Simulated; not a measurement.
# Li_i (4-fold void) (−1) in a 88-atom cell of Li5SbO5 (C2/m), part 2 of 3

Aim: the structure, spin and electronic states of Li_i (4-fold void) in Li5SbO5 (C2/m) with charge −1. The model is a cell of 88 host atoms with 1 Li put in.

Plane-wave PAW DFT, PBEsol and r2SCAN; relaxation and single points of a defect supercell at fixed charge in a uniform background.

So far: Starting point; Relaxing the atoms, PBEsol.

## (3) Levels and charges at this geometry

Level of this step: plane-wave PAW DFT, PBEsol; single point of a charged defect supercell on the structure relaxed with PBEsol.

Defect states can disperse in a cell of this size, so the energy is taken again at a 2×2×2 shifted mesh, on the relaxed structure. This run also reports how far each state near the gap is spread.

The sampling is now a 2×2×2 shifted mesh.

Contents of qm1.point/input.yaml:

```yaml
crystal:
  checkpoint: "../qm1.relax.run"
  host: checkpoint
total_charge: -1
basis:
  ecutwfc: 420
  xc_grid: 2
hamiltonian:
  xc: pbesol
kpoints:
  mp_grid: { grid: [2, 2, 2], shift: [0.5, 0.5, 0.5] }
scf:
  occupations: { method: fermi_dirac, width: 0.01 }
  max_iter: 100
output:
  forces: true
  eigenvalues: true
  charged_corrections:
    epsilon: [3.28, 3.42, 3.24]
    static_epsilon: [[14.06, 0.0, 0.71], [0.0, 11.71, 0.0], [0.71, 0.0, 10.3]]
    defect_position: [0.242796, 0.242796, 0.293623]
  eigenstates: { localisation: true }
  populations: true
  band_densities: [{ bands: [v1, v1] }, { bands: [c1, c1] }]
  write_density: true
  write_potential: true
  volumetric_format: npy
  elf: true
checkpoint:
  read: "../qm1.relax.run"
  write: "../qm1.point.run"
  compress: false
  write_wavefunctions: false
  write_every: 100000
```

On the command line:

```sh
> dft run input.yaml --threads 4 --pin off --max-ram 7536MiB --backend cpu --events-out ev --progress --plain --runs-dir out
```

Numbers of over 12 decimals in the logs are rounded to 6 here.

The log of the run:

```text
[...]
crystal.checkpoint: the structure is that of <dir>, a `relax` run, at its step 30: its result, under pbesol at a charge of -1 e; 89 atoms read, 0 with a starting moment; crystal.structure_sha256 for this input is
[...]
Crystal: 89 atoms, lattice volume = 855.080 Å³
Basis set: ecut = 420 eV, 16739 PW (Γ), exchange–correlation on 144×144×160 points (8 copies of the dense FFT grid, shifted against one another)
Bands: 331, of which v1, the nominal top of the filled ones, is band 242 counted from 1 (241 counted from 0)
Symmetry: 1 space group operations
[...]
k-points: 4 of 8 (time reversal used)
[...]
Stability of the state it starts from, as read at its close in the unpolarized treatment: not read negative (Ritz values of 1 − χ₀K, real part plus size of imaginary part, from 1.2 to 1.8, by its mixing steps under no symmetry)
[...]
iter 1 solved again at ethr=1.36e-6 eV; its pass at ethr=3.10e-3 eV (dr2=6.59e-3 eV) is discarded
[...]
SCF iter   8: F=-82078.843294 eV  HF=-82078.843294 eV  |F-HF|=9.46e-9  |Δ(HF+E_count)|=   2.42e-8  Δρ=1.05e-6  dr2=1.21e-8  ethr=2.07e-11  ⟨swp⟩=8.0  Hψ=6303  notcnv=0
SCF 1 converged in 8 iterations: F = -82078.843294 eV  dr2 = 1.21e-8
[...]
SCF converged after 8 iterations
Free energy (F): -82078.843294 eV
[...]
Internal energy: -82078.843294 eV  (E = F + TS)
E sigma→0 (E₀):  -82078.843294 eV
Fermi energy:    7.805109 eV
[...]
--- Forces (eV/Å), atoms counted from 1 ---
  atom   1  Li    -0.01831269     0.00302861     0.00288658
  atom   2  Li     0.00184708    -0.00228029     0.00303606
  atom   3  Li    -0.00345446     0.00299888     0.00847352
  atom   4  Li     0.00698879     0.00072271     0.00098972
  [... 19 atoms left out ...]
  atom  24  Li    -0.00049275     0.00441610     0.00744720
  [... 4 atoms left out ...]
  atom  29  O      0.00712877    -0.01616523     0.00215715
  [... 1 atom left out ...]
  atom  31  O      0.02191023     0.00401776     0.00299490
  [... 14 atoms left out ...]
  atom  46  Li    -0.00134055     0.00242374     0.01098279
  [... 4 atoms left out ...]
  atom  51  O     -0.00705181     0.00111656    -0.00713118
  [... 1 atom left out ...]
  atom  53  O      0.02305777    -0.01271706     0.00332768
  [... 35 atoms left out ...]
  atom  89  Li     0.00145139    -0.00403179    -0.00436667
  max |Σ_I F_I| component: 2.38e-5 eV/Å
--- Charged-cell corrections in eV (Makov–Payne, q = -1.000 e, ε = [3.280, 3.420, 3.240] of the electrons, [[14.060, 0.000, 0.710], [0.000, 11.710, 0.000], [0.710, 0.000, 10.300]] with the ions) ---
[...]
F Makov-Payne    = n/a  (the rows are of the electrons' constant alone; dft place-levels tells what screens the charge)
[...]
--- Band table (eV) ---
[...]
[... further k-points left out ...]
--- Löwdin populations: 89 sites ---
  site symbol       q [e]
     0     Li      2.2739
     1     Li      2.2433
     2     Li      2.2799
     3     Li      2.2618
  [... 19 atoms left out ...]
    23     Li      2.2654
  [... 4 atoms left out ...]
    28      O      7.1483
  [... 1 atom left out ...]
    30      O      7.0824
  [... 14 atoms left out ...]
    45     Li      2.2632
  [... 4 atoms left out ...]
    50      O      7.0975
  [... 1 atom left out ...]
    52      O      7.1588
  [... 35 atoms left out ...]
    88     Li      2.2631
  spilling = 0.009709 (of n_electrons = 484.000000)
--- Band densities, each state counted as filled ---
  window                                       electrons  max residual (eV)  cut levels
  bands: [v1, v1]                               2.000000             1.5e-9           0
  bands: [c1, c1]                               2.000000             2.6e-4           0
```

Wall time 2.7 min (4 threads of Arm Neoverse V1, shared host); peak memory 4.8 GiB; 9.9 min of CPU time.

The column dr2 measures how far the density is from self-consistency, as an energy; F and HF (Harris–Foulkes) agree once it is small.

Under PBEsol at a 2×2×2 shifted mesh the largest force component on this structure is 0.08 eV/Å.

From eigenstates.tsv, first k-point; energies on the run's zero. The participation number counts the atoms that a state is spread over, of 89; bands count from 0.

```csv
spin,band,energy (eV),occupation,participation,largest share on,share
both,236,4.968,2.00,16.2,O43,0.13
both,237,4.987,2.00,14.3,O19,0.15
both,238,5.062,2.00,14.4,O53,0.16
both,239,5.216,2.00,8.0,O85,0.26
both,240,5.266,2.00,10.0,O19,0.19
both,241,7.103,2.00,7.9,Sb39,0.24
both,242,8.632,0.00,50.3,Sb72,0.05
both,243,8.918,0.00,29.6,Sb83,0.08
both,244,9.124,0.00,30.5,Sb72,0.09
both,245,9.572,0.00,11.5,Sb61,0.22
both,246,9.933,0.00,21.5,Sb39,0.11
```

Under PBEsol at the first k-point of a 2×2×2 shifted mesh, the highest filled state is spread over 8 of 89 atoms, and the lowest empty one, 1.53 eV above it, is spread over 50 of 89 atoms.

Löwdin populations of the atoms near the centre, and their excess over far atoms of the same element, which can also hold differences between inequivalent host sites (the log counts sites from 0):

```csv
atom,distance from the centre (Å),electrons,excess
Li89,0.87,2.263,0.000
O31,2.14,7.082,0.035
O51,2.23,7.098,0.050
Li46,2.30,2.263,0.000
Li3,2.35,2.280,0.017
Li24,2.39,2.265,0.002
Li1,2.43,2.274,0.011
O53,2.45,7.159,0.112
```

Smooth density of the highest filled band in the ac plane at fractional y = 0.243, through the centre, with atoms of O and Li within 0.45 Å of it.

Values in units of 1e-3 Å⁻³, 13 rows by 16 columns, each cell a mean:
```
0.0 0.0 0.0 0.1 0.1 0.0 0.0 0.0 0.0 0.1 0.1 0.4 0.4 0.0 0.0 0.0
0.0 0.0 0.0 0.0 0.0 0.0 0.0 0.0 0.2 0.4 0.2 0.1 0.0 0.0 0.0 0.0
0.0 0.1 0.2 0.2 0.2 0.1 0.1 0.1 0.1 0.2 0.1 0.1 0.0 0.0 0.0 0.0
0.9 1.7 1.1 0.5 0.3 0.2 0.2 0.3 0.2 0.1 0.1 0.0 0.0 0.1 0.1 0.1
8.1 6.6 1.6 0.2 0.1 0.1 0.2 0.5 0.3 0.1 0.0 0.0 0.0 0.1 0.2 2.5
7.6 2.7 0.2 0.7 2.2 0.5 0.2 0.3 0.2 0.1 0.1 0.5 0.7 0.2 1.0 4.8
0.4 0.1 0.2 0.8 1.4 0.3 0.5 1.0 0.4 0.1 0.2 1.1 1.7 0.2 0.4 0.8
0.1 0.1 0.1 0.1 0.0 0.2 1.9 2.9 0.6 0.1 0.0 0.0 0.0 0.0 0.0 0.0
3.2 2.0 0.6 0.3 0.2 0.3 0.5 0.3 0.1 0.0 0.1 0.1 0.1 0.1 0.3 1.3
8.0 4.4 1.4 0.6 0.4 0.3 0.1 0.0 0.0 0.1 0.1 0.1 0.1 0.3 1.2 4.5
1.5 1.0 0.5 0.3 0.2 0.1 0.0 0.0 0.0 0.0 0.0 0.0 0.1 0.2 0.4 1.0
0.0 0.1 0.1 0.0 0.0 0.0 0.0 0.0 0.0 0.0 0.0 0.0 0.1 0.2 0.1 0.0
0.0 0.0 0.0 0.2 0.3 0.0 0.0 0.0 0.0 0.0 0.0 0.7 1.2 0.3 0.0 0.0
```
Columns run along a (10.5 Å), rows up along c (11.6 Å). Atoms in or near the plane, at fractional coordinates: O at (0.25, 0.02), O at (0.25, 0.54), O at (0.76, 0.02), O at (0.75, 0.53), Li at (0.21, 0.36).

Smooth density of the lowest empty band in the ac plane at fractional y = 0.243, through the centre, with atoms of O and Li within 0.45 Å of it.

Ten even steps from '_' (0.00 × 1e-2 Å⁻³) to '@' (3.17 × 1e-2 Å⁻³), each cell a mean:
```
____________::--..________________________--::____________
__________________________________________________________
__________________________________________________________
__________________________________________________________
__________________________________________________________
________________________........__________________________
__________________________..............__________________
____________________________........______________________
__________________________________________________________
__________________________________________________________
____________..++**..______________________....____________
____________--@@**..____________________::####..__________
____________....________________________..--::____________
__________________________________________________________
__________________________....____________________________
__________________________..______________________________
__________________________________________________________
__________________________________________________________
__________________________________________________________
__________________________________________________________
__________________________________________________________
__________________________________________________________
______________..::..______________________......__________
____________--@@##..____________________..**%%::__________
```
Columns run along a (10.5 Å), rows up along c (11.6 Å). Atoms in or near the plane, at fractional coordinates: O at (0.25, 0.02), O at (0.25, 0.54), O at (0.76, 0.02), O at (0.75, 0.53), Li at (0.21, 0.36).

Electrostatic potential energy in the ac plane at fractional y = 0.243, through the centre, with atoms of O and Li within 0.45 Å of it. With pseudopotentials it is smooth inside the atoms' cores, unlike the true potential.

Ten even steps from '_' (-23 eV) to '@' (10 eV), each cell a mean:
```
@@@@@@@@@@@@==--++@@@@@@%%@@@@@@@@@@@@@@%%==--##@@@@%%%%@@
@@@@@@@@@@@@@@@@@@@@@@%%##%%@@@@@@@@@@@@@@@@@@@@@@%%##%%@@
@@@@@@@@@@@@@@@@@@@@%%%%%%@@@@@@@@@@@@@@@@@@@@@@@@%%%%@@@@
@@%%%%%%@@@@@@@@@@@@@@@@@@@@@@@@%%%%@@@@@@@@@@@@@@@@@@@@@@
@@%%%%@@@@@@@@@@@@@@@@@@@@@@@@@@%%%%@@@@@@@@@@@@@@@@@@@@@@
@@@@@@@@@@@@@@@@@@@@@@@@@@@@@@@@@@@@@@@@@@@@@@@@@@@@@@@@@@
@@@@@@@@@@@@@@@@@@@@@@@@@@@@@@@@@@@@@@@@@@@@@@@@@@@@@@%%@@
@@@@@@@@@@@@@@@@@@@@@@@@%%@@@@@@@@@@@@@@@@@@@@@@@@%%%%%%@@
@@@@@@%%%%@@@@@@@@@@@@@@@@@@@@@@@@%%%%@@@@@@@@@@@@@@%%%%@@
@@@@##++##@@@@**++%%@@@@@@@@@@@@##**##%%@@%%##%%@@@@@@@@@@
@@%%****%%@@--____--@@@@@@@@@@%%##**##@@**..__..%%@@@@@@@@
@@@@%%@@@@%%____..**@@@@@@@@@@@@%%%%@@%%::____::@@@@@@@@@@
@@@@@@@@@@@@##**%%@@@@@@@@@@@@@@@@@@@@@@**--++%%@@@@@@%%@@
@@@@@@@@@@@@%%##%%@@@@@@%%%%@@@@@@@@@@@@@@@@@@@@@@@@%%%%@@
@@@@@@@@@@**::::++%%@@@@%%@@@@@@@@%%@@@@@@@@@@@@@@@@%%%%@@
@@%%%%@@%%--__..**@@@@@@@@@@@@%%####%%@@@@@@@@@@@@@@@@@@@@
%%%%@@@@%%**++##%%@@@@@@@@@@@@%%%%%%@@@@@@@@@@@@@@@@@@@@@@
@@@@@@@@@@%%%%@@@@@@@@@@@@@@@@@@@@@@@@@@@@@@@@@@@@@@@@@@@@
@@@@@@@@@@@@@@@@@@@@@@@@@@@@@@@@@@@@@@@@@@@@@@@@@@@@@@@@@@
@@@@@@@@@@@@@@@@@@@@@@@@%%%%@@@@@@@@@@@@@@@@@@@@@@@@%%%%%%
@@@@@@%%%%@@@@@@@@@@@@%%%%@@@@@@@@%%%%@@@@@@@@@@@@@@%%%%@@
@@%%##**%%@@@@@@%%@@@@@@@@@@@@@@%%**##%%@@@@%%%%@@@@@@@@@@
@@%%####%%@@++____==@@@@@@@@@@@@%%**%%@@%%--____**@@@@@@@@
@@@@@@@@@@%%______==@@@@@@@@@@@@%%%%@@@@**______##@@@@@@@@
```
Columns run along a (10.5 Å; values clipped at the 3rd and 97th percentile), rows up along c (11.6 Å). Atoms in or near the plane, at fractional coordinates: O at (0.25, 0.02), O at (0.25, 0.54), O at (0.76, 0.02), O at (0.75, 0.53), Li at (0.21, 0.36).

(Part 2 of 3 ends here.)

[Logs are printed without paths, hosts, clocks, repeated set-up lines and the standing remarks that a program may print on its own settings, such as how far it seeks lower states.]

[Hosts, paths, dates, database ids (printed as entryN), source tags and the programs' standing remarks are cut or masked in the printed files.]

[A defect's name tells the site on which it was built; relaxed atoms can leave that site.]

[For some hosts the program warned that the k-mesh of the response run may be too coarse for force constants and the static dielectric constant; such warnings are not shown here.]
